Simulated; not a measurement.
# ThTe (Pm-3m): lattice thermal conductivity, part 2 of 2

Wanted: κ(T), lifetimes and mean free paths for ThTe.

DFT PBE, scalar-relativistic, plane waves, norm-conserving pseudopotentials (unnamed code's own file for Th).

So far. Step 4 (Single point at the given cell, occupations …): The static pressure at this volume is 1.1 GPa, so this functional's own equilibrium cell is larger.

### Step 5. Stability check by linear response

Third-order constants cost many supercell runs, so a linear-response run first checks that the crystal is harmonically stable.

input.yaml reads:

```yaml
crystal:
  lattice:
    - [3.838, 0.0, 0.0]
    - [0.0, 3.838, 0.0]
    - [0.0, 0.0, 3.838]
  atoms:
    - { symbol: Th, position: [0.5, 0.5, 0.5] }
    - { symbol: Te, position: [0.0, 0.0, 0.0] }
kpoints:
  mp_grid: { grid: [12, 12, 12] }
hamiltonian:
  xc: pbe
  pseudopotentials: { kind: nc, accuracy: standard }
scf:
  occupations: { method: methfessel_paxton, width: 0.2 }
  lower_state_search: "off"
output:
  eigenvalues: true
phonons:
  method: dfpt
  qmesh: [3, 3, 3]
  temperatures: { t_max: 400, t_step: 50 }
  qpath:
    path:
      - [[0.0, 0.0, 0.0], [0.0, 0.5, 0.0], [0.5, 0.5, 0.0], [0.0, 0.0, 0.0], [0.5, 0.5, 0.5], [0.0, 0.5, 0.0]]
      - [[0.5, 0.5, 0.0], [0.5, 0.5, 0.5]]
    npoints: 10
```

Started as:

```console
$ dft run input.yaml --threads 18 --pin off --max-ram 92160MiB --backend cuda --events-out ev --progress --plain --runs-dir out --max-vram 78GiB
```

Numbers of over 12 decimals in the logs are rounded to 6 here.

Log:

```text
[...]
Crystal: 2 atoms, lattice volume = 56.535 Å³
Basis set: ecut = 1120 eV, 4801 PW (Γ), exchange–correlation on 90×90×90 points (8 copies of the dense FFT grid, shifted against one another)
Bands: 23, of which v1, the nominal top of the filled ones, is band 19 counted from 1 (18 counted from 0)
Symmetry: 48 space group operations
k-points: 84 of 1728
[...]
SCF iter   1: F=—  HF=-7575.324457 eV  |F-HF|=—  |Δ(HF+E_count)|=         —  Δρ=6.41e-2  dr2=5.48e0  ethr=3.10e-3  ⟨swp⟩=5.7  Hψ=16928  notcnv=0
automatic band count: the SCF goes on with 27 bands, as 23 were too few: they end inside the smearing window of the response
[...]
SCF iter   2: F=—  HF=-7574.166983 eV  |F-HF|=—  |Δ(HF+E_count)|=    1.16e0  S|Δr|=    0.00e0  Δρ=2.81e-2  dr2=1.11e0  ethr=3.10e-3  ⟨swp⟩=3.8  Hψ=5132  notcnv=0
[...]
SCF iter  11: F=-7573.809410 eV  HF=-7573.809410 eV  |F-HF|=1.82e-12  |Δ(HF+E_count)|=  1.82e-12  S|Δr|=    0.00e0  Δρ=3.71e-8  dr2=5.62e-13  ethr=1.00e-12  ⟨swp⟩=15.1  Hψ=20507  notcnv=0
SCF 1 converged in 11 iterations: F = -7573.809410 eV  dr2 = 5.62e-13
[...]
iter 1 solved again at ethr=1.13e-7 eV; its pass at ethr=3.10e-3 eV (dr2=4.29e-5 eV) is discarded
SCF iter   1: F=—  HF=-7573.808906 eV  |F-HF|=—  |Δ(HF+E_count)|=         —  Δρ=2.06e-6  dr2=5.67e-10  ethr=1.13e-7  ⟨swp⟩=5.6  Hψ=17537  notcnv=0
eigensolver tolerance schedule: the retry pair's looser diagonalisation over-reported the residual by 75727.82 of it (diagonalisation noise at an unbounded share of the residual, at the tolerance the schedule requests for it); recorded, not acted on — ethr = c·dr2/N_el stays at c = 1.0e-1
[...]
SCF iter   2: F=—  HF=-7573.809410 eV  |F-HF|=—  |Δ(HF+E_count)|=   5.05e-4  S|Δr|=    0.00e0  Δρ=9.61e-7  dr2=1.08e-10  ethr=1.49e-12  ⟨swp⟩=6.7  Hψ=9192  notcnv=0
[...]
SCF iter   6: F=-7573.809410 eV  HF=-7573.809410 eV  |F-HF|=1.82e-12  |Δ(HF+E_count)|=  5.46e-12  S|Δr|=    0.00e0  Δρ=2.51e-7  dr2=8.92e-12  ethr=1.00e-12  ⟨swp⟩=2.0  Hψ=3101  notcnv=0
SCF 2 converged in 6 iterations: F = -7573.809410 eV  dr2 = 8.92e-12
phonons: the bands overlap, so this run is a metal and interpolates without the dipole-dipole term. If the crystal is really an insulator or semiconductor, its LO-TO splitting is missing
[...]
NSCF: frozen V_eff on 84 k-points, pencils in batches of 32, up to order 108
[...]
NSCF: frozen V_eff on 84 k-points
[...]
DFPT response loops at q = (0, 0, 0) (fractional): preconditioner auto → Kerker (q_TF=auto, 2.554 Å⁻¹) (partly filled bands, converged f_vac=0.000); β = 1.00, the filter's whole step (`scf.mixing.beta` (0.50) is not read by the response loops under this deck's `scf.mixing.preconditioner`; to damp them name `kerker` or `kerker_dos`, under which they read `scf.mixing.beta`, and type it under 1.00, their step now; both keys bind the ground state too); Anderson in place of MSR1; while a model of the screening serves, it and β = 1 on shorter waves in the place of filter and β
[...]
SCF converged after 11 iterations
[...]
Free energy (F): -7573.809410 eV
[...]
Internal energy: -7573.810852 eV  (E = F + TS)
E sigma→0 (E₀):  -7573.809771 eV
Entropy (-TS):   0.001442 eV (0.721 meV/atom)
Fermi energy:    17.569167 eV
[...]
--- Band table (eV; the first three rows and the last of 84) ---
  k-point 0: bands = [... 15 lower, 15.4840, 15.4840, 15.5526, 15.5526, 15.5526, 18.8754, 18.8754, 18.8754, ... 4 higher]
  k-point 1: bands = [... 15 lower, 14.7784, 15.4922, 15.4922, 15.5267, 16.0097, 18.8289, 18.8649, 18.8649, ... 4 higher]
  k-point 2: bands = [... 15 lower, 13.7823, 15.3265, 15.3265, 15.6517, 16.5914, 18.6909, 18.8472, 18.8472, ... 4 higher]
  k-point 83: bands = [... 15 lower, 11.7205, 11.7205, 11.7205, 18.9774, 18.9774, 18.9774, 19.5704, 19.5704, ... 4 higher]
--- Phonons (Γ-DFPT): 2 representative perturbations + reference (Σ response iterations 6) ---
  ASR residual: 4.262e-4 → 0.000e0 eV/Å²; symmetrization residual: 4.075e-9 eV/Å²
  ASR residual per site (eV/Å²): 4.26e-4 6.82e-5
  Γ frequencies (cm⁻¹): 0.00 0.00 0.00 118.55 118.55 118.55
--- Phonons (arbitrary-q DFPT): 4 irreducible q on the 3×3×3 mesh ---
  q = [0.0000, 0.0000, 0.0000] (star 1, of the zone-centre solve; hermiticity 1.92e-9, symmetrization 6.28e-14): -0.00 -0.00 0.00 118.55 118.55 118.55
  q = [0.0000, 0.0000, 0.3333] (star 6, 4 solved perturbations in 924 linear systems a pass and spin channel, the states on 336 of 1728 k-point pairs; hermiticity 1.05e-12, symmetrization 7.44e-13): 59.59 59.59 98.27 111.14 111.14 127.05
[...]
sum rule: each row above includes the acoustic sum rule's correction from the zone centre's row sums; it moved no ω² by more than (0.71 cm⁻¹)²
  mesh force constants: q→R imaginary residual 0.00e0; ASR residual 4.262e-4 → 0.000e0 eV/Å²; symmetrization residual 3.553e-15 eV/Å²
  interpolated dispersion: 62 rows × 6 modes
  density of states and harmonic sums: on the 18×18×18 q-mesh, interpolated from the force constants of a 3×3×3 supercell (no non-analytic term)
  largest difference from the sums on the solved wave vectors: F 8.85e-3 eV, S 3.17e-5 and C_V 9.53e-6 eV/K
  zero-point energy: 0.037474 eV/cell   skipped modes (ω ≤ 0): 3   left out of the sums: 8.57e-5 of the cell's modes: C_V's classical limit lies that fraction below 3 k_B per atom; for a crystal, a wire or a layer, F and S can be off by more, and a phonons.interpolated_qmesh denser along its periods is the remedy for the sampling
```

The job ended after 22 s (1 × NVIDIA GB200 with 18 threads of Arm Neoverse V2, shared host; peak memory 3.6 GiB).

This step gave:

```
Γ frequencies                            : 0, 0, 0, 118.5, 118.5, 118.5 cm⁻¹ (negative: imaginary)
lowest frequency on the path             : 0 cm⁻¹
zero-point energy                        : 0.03747 eV/cell
point group                              : m-3m
highest frequency                        : 132.4 cm⁻¹
Debye temperature from the second moment : 192 K
```

No LO-TO term. Phonon branches along the path, in cm⁻¹:

```csv
point,branch 1,branch 2,branch 3,branch 4,branch 5,branch 6
Γ,0,0,0,119,119,119
halfway,46,46,79,115,115,125
X,76,76,104,104,118,126
halfway,80,82,92,103,126,128
M,81,81,88,102,132,132
halfway,64,64,96,110,116,124
Γ,0,0,0,119,119,119
halfway,76,76,96,118,121,121
R,109,109,109,127,127,127
halfway,88,90,90,115,126,130
X,76,76,104,104,118,126
jump to M,81,81,88,102,132,132
halfway,94,94,99,115,131,131
R,109,109,109,127,127,127
```

The phonon branches as a text plot (rows in cm⁻¹):

```
    130 |     *    ********                ************   *******
    124 |   ** *****      *****          *****  **********    ***
    119 |***    **         **************          *   ***
    113 |   ** *             **      ***            **      **
    108 |     **           **                *****    **   *  ***
    102 |     * ***********                 *    **     ***   *
     97 |         **       ***         *****      **   *    **
     91 |    *      *     *                        ****   ***
     86 |           ******    *          **         **     *
     80 |   *     *********          **               **  *
     74 |      ***        ***           *               **
     69 |                      *
     63 |     *              *         *
     58 |                           *
     52 |  * *                *      **
     47 |   *                   *
     41 |                      *
     36 | *                         *
     30 |  *                    *  *
     25 |                       **
     19 |**                        *
     14 |                        *
      8 |*
      3 |                         *
         Γ      X      M          Γ            R        X|M     R
```

Tetrahedra on 18 18 18, mean over bins of 2 cm⁻¹. The phonon density of states by wavenumber; read off at these points:

| wavenumber (cm⁻¹) | phonon density of states (1/cm⁻¹/cell) |
| --- | --- |
| 1.0 | 0 |
| 5.0 | 5.0e-5 |
| 11.0 | 3.3e-4 |
| 15.0 | 8.0e-4 |
| 19.0 | 0.00129 |
| 23.0 | 0.00201 |
| 29.0 | 0.00325 |
| 33.0 | 0.00429 |
| 37.0 | 0.00548 |
| 41.0 | 0.0069 |
| 47.0 | 0.00956 |
| 51.0 | 0.0117 |
| 55.0 | 0.0144 |
| 61.0 | 0.0199 |
| 65.0 | 0.0249 |
| 69.0 | 0.0323 |
| 73.0 | 0.0443 |
| 79.0 | 0.0765 |
| 83.0 | 0.0800 |
| 87.0 | 0.0785 |
| 93.0 | 0.102 |
| 95.0 | 0.102 |
| 97.0 | 0.0946 |
| 101.0 | 0.0327 |
| 105.0 | 0.0684 |
| 111.0 | 0.0712 |
| 115.0 | 0.0984 |
| 117.0 | 0.114 |
| 119.0 | 0.0788 |
| 123.0 | 0.103 |
| 127.0 | 0.225 |
| 129.0 | 0.172 |
| 133.0 | 0.00555 |

Lowest modes at the softest wavevector of the mesh; phase exp(i q.(R + tau)). Modes at q = (0.000, 0.333, 0.000), with each element's share of the kinetic energy:

```csv
mode,frequency (cm⁻¹),Th %,Te %
1,59.6,78,22
2,59.6,78,22
3,98.3,70,30
4,111.1,22,78
5,111.1,22,78
6,127.0,30,70
```

Displacements in mode 2 (59.6 cm⁻¹), the largest set to 1, in the home cell (x, y, z of the real part, then of the imaginary part):
```
Th1  0.00  0.00  0.96  0.00  0.00  0.27
Te2  0.00  0.00  0.52  0.00  0.00 -0.51
```

Displacements in mode 5 (111.1 cm⁻¹), the largest set to 1, in the home cell (x, y, z of the real part, then of the imaginary part):
```
Th1  0.00  0.00 -0.22  0.00  0.00 -0.33
Te2  0.00  0.00  1.00  0.00  0.00 -0.07
```

Harmonic. Thermo, by row:

| T (K) | F_vib (meV/atom) | S (J/mol-atom/K) | C_V (J/mol-atom/K) |
| --- | --- | --- | --- |
| 0 | 18.74 | 0 | 0 |
| 50 | 17.74 | 6.6 | 13.05 |
| 100 | 11.06 | 18.68 | 20.87 |
| 150 | -1.06 | 27.63 | 23.01 |
| 200 | -17.2 | 34.38 | 23.83 |
| 250 | -36.45 | 39.74 | 24.22 |
| 300 | -58.23 | 44.18 | 24.44 |
| 350 | -82.12 | 47.95 | 24.57 |
| 400 | -107.8 | 51.24 | 24.66 |

No mode is imaginary beyond numerical noise at the solved wavevectors.

### Step 6. Third-order constants and the Boltzmann equation

The supercell must be wider than twice the pair cutoff, and the number of displaced cells grows with the pairs inside it, which is where the cost lies.

Changes to input.yaml since step 5:

```diff
@@ -19,4 +19,4 @@
 phonons:
-  method: dfpt
-  qmesh: [3, 3, 3]
+  method: fd
+  qmesh: [6, 6, 6]
   temperatures: { t_max: 400, t_step: 50 }
@@ -27 +27,9 @@
     npoints: 10
+  third_order: { supercell: [3, 3, 3], pair_cutoff: 3.988 }
+  lattice_thermal_conductivity:
+    qmesh: [17, 17, 17]
+    temperatures: [50.0, 100.0, 150.0, 200.0, 300.0, 400.0, 500.0, 600.0, 800.0]
+    isotope_mass_variance:
+      - { species: Te, variance: 0.0002839 }
+      - { species: Th, variance: 0.0 }
+  dielectric: false
```

Log:

```text
Engine: dft, aarch64-unknown-linux-gnu
Pseudopotentials: kind: nc
Pseudopotential: Th, nc, valence charge 22, recommended cutoff 950 eV (normal), Th.nc.paw
Pseudopotential: Te, nc, valence charge 16, recommended cutoff 1120 eV (normal), Te.nc.paw (PseudoDojo's, or run here from an input of PseudoDojo's; its table is named by hamiltonian.pseudopotentials.accuracy)
Functional definition: PBE
  parameter kappa = 0.804
  parameter beta = 0.066725
  exchange = pbe_x(kappa = kappa, mu = beta*pi^2/3)
  correlation = pbe_c(beta = beta)
concurrent solve slots: 17 of 18 are kept, ahead of what memory takes: no pass of the eigensolver takes more rounds on 17
[...]
Crystal: 12 atoms, lattice volume = 339.208 Å³
Basis set: ecut = 1120 eV, 28891 PW (Γ), FFT grids on a1, a2−a3, a2, exchange–correlation on 90×192×240 points (8 copies of the dense FFT grid, shifted against one another)
Bands: 138, of which v1, the nominal top of the filled ones, is band 114 counted from 1 (113 counted from 0)
Symmetry: 24 space group operations
k-points: 98 of 288
Non-local potential: Th, projectors of the file, l = 0: 2, l = 1: 2, l = 2: 2, l = 3: 2
Non-local potential: Te, projectors of the file, l = 0: 3, l = 1: 2, l = 2: 2, l = 3: 2
Initial density: handed on by an earlier stage of this run
Initial wavefunctions: those handed on with the density
[...]
Functional: x = pbe(κ = 0.804, μ = 0.219515), c = pbe(β = 0.066725)
SCF iter   1: F=—  HF=-45442.856461 eV  |F-HF|=—  |Δ(HF+E_count)|=         —  Δρ=4.05e-8  dr2=1.04e-12  ethr=1.00e-12  ⟨swp⟩=3.0  Hψ=35336  notcnv=0
preconditioner: auto → Kerker (q_TF=auto, 2.554 Å⁻¹)  [metal: Δε(μ)=0.080 eV  Ē_g=10.946 eV  σ=0.200 eV  W_gap=0.33  n_scr=100 (ndim 8)  ℏωp=19.8 eV  f_vac=0.000  D(μ)=6.31/eV (n_scr^D=40)]
SCF iter   2: F=-45442.856461 eV  HF=-45442.856461 eV  |F-HF|=1.46e-11  |Δ(HF+E_count)|=  7.28e-12  S|Δr|=    0.00e0  Δρ=2.20e-8  dr2=4.08e-13  ethr=1.00e-12  ⟨swp⟩=3.7  Hψ=34165  notcnv=0
SCF 1 converged in 2 iterations: F = -45442.856461 eV  dr2 = 4.08e-13
phonons: the bands overlap, so this run is a metal and interpolates without the dipole-dipole term. If the crystal is really an insulator or semiconductor, its LO-TO splitting is missing
concurrent solve slots: 17 of 18 are kept, ahead of what memory takes: no pass of the eigensolver takes more rounds on 17
[...]
Symmetry: 2 space group operations
k-points: 98 of 288 (time reversal used)
[...]
SCF 2 converged in 8 iterations: F = -45442.856443 eV  dr2 = 4.08e-12
  Residual-converged pass: ⟨swp⟩=1.3  Hψ=13988  notcnv=0  max |occ|·‖R‖ = 7.1e-9 eV (tolerance 1.0e-8 eV)  dr2=4.08e-12  max |Δocc| = 7.4e-13
concurrent solve slots: 17 of 18 are kept, ahead of what memory takes: no pass of the eigensolver takes more rounds on 17
[...]
SCF 3 converged in 8 iterations: F = -45442.856445 eV  dr2 = 3.45e-12
concurrent solve slots: 17 of 18 are kept, ahead of what memory takes: no pass of the eigensolver takes more rounds on 17
[...]
SCF 53 converged in 11 iterations: F = -204492.854075 eV  dr2 = 4.27e-10
[...]
SCF 54 converged in 9 iterations: F = -204492.850650 eV  dr2 = 9.49e-11
[...]
SCF 55 converged in 9 iterations: F = -204492.840370 eV  dr2 = 3.89e-10
concurrent solve slots: 11 of 18 are kept, ahead of what memory takes: no pass of the eigensolver takes more rounds on 11
[...]
SCF 56 converged in 9 iterations: F = -204492.847220 eV  dr2 = 4.06e-10
concurrent solve slots: 12 of 18 are kept, ahead of what memory takes: no pass of the eigensolver takes more rounds on 12
[...]
SCF 57 converged in 9 iterations: F = -204492.848470 eV  dr2 = 1.36e-10
[...]
SCF 58 converged in 9 iterations: F = -204492.848394 eV  dr2 = 2.84e-10
[...]
```

Run time: 18 min. Hardware: 1 × NVIDIA GB200 with 18 threads; peak memory 14 GiB.

The run was cut off at its time limit.

### Step 7. Outcome

```yaml
conductivity: not obtained on sound settings
```

**Reading.** No conductivity was obtained: the third-order run did not finish in the time allowed.

[Logs are printed without paths, hosts, clocks, repeated set-up lines and the standing remarks that a program may print on its own settings, such as how far it seeks lower states.]

[Hosts, paths, dates, database ids (printed as entryN), source tags and the programs' standing remarks are cut or masked in the printed files.]

[A step with changed settings may run another functional than the one named; its input shows which.]
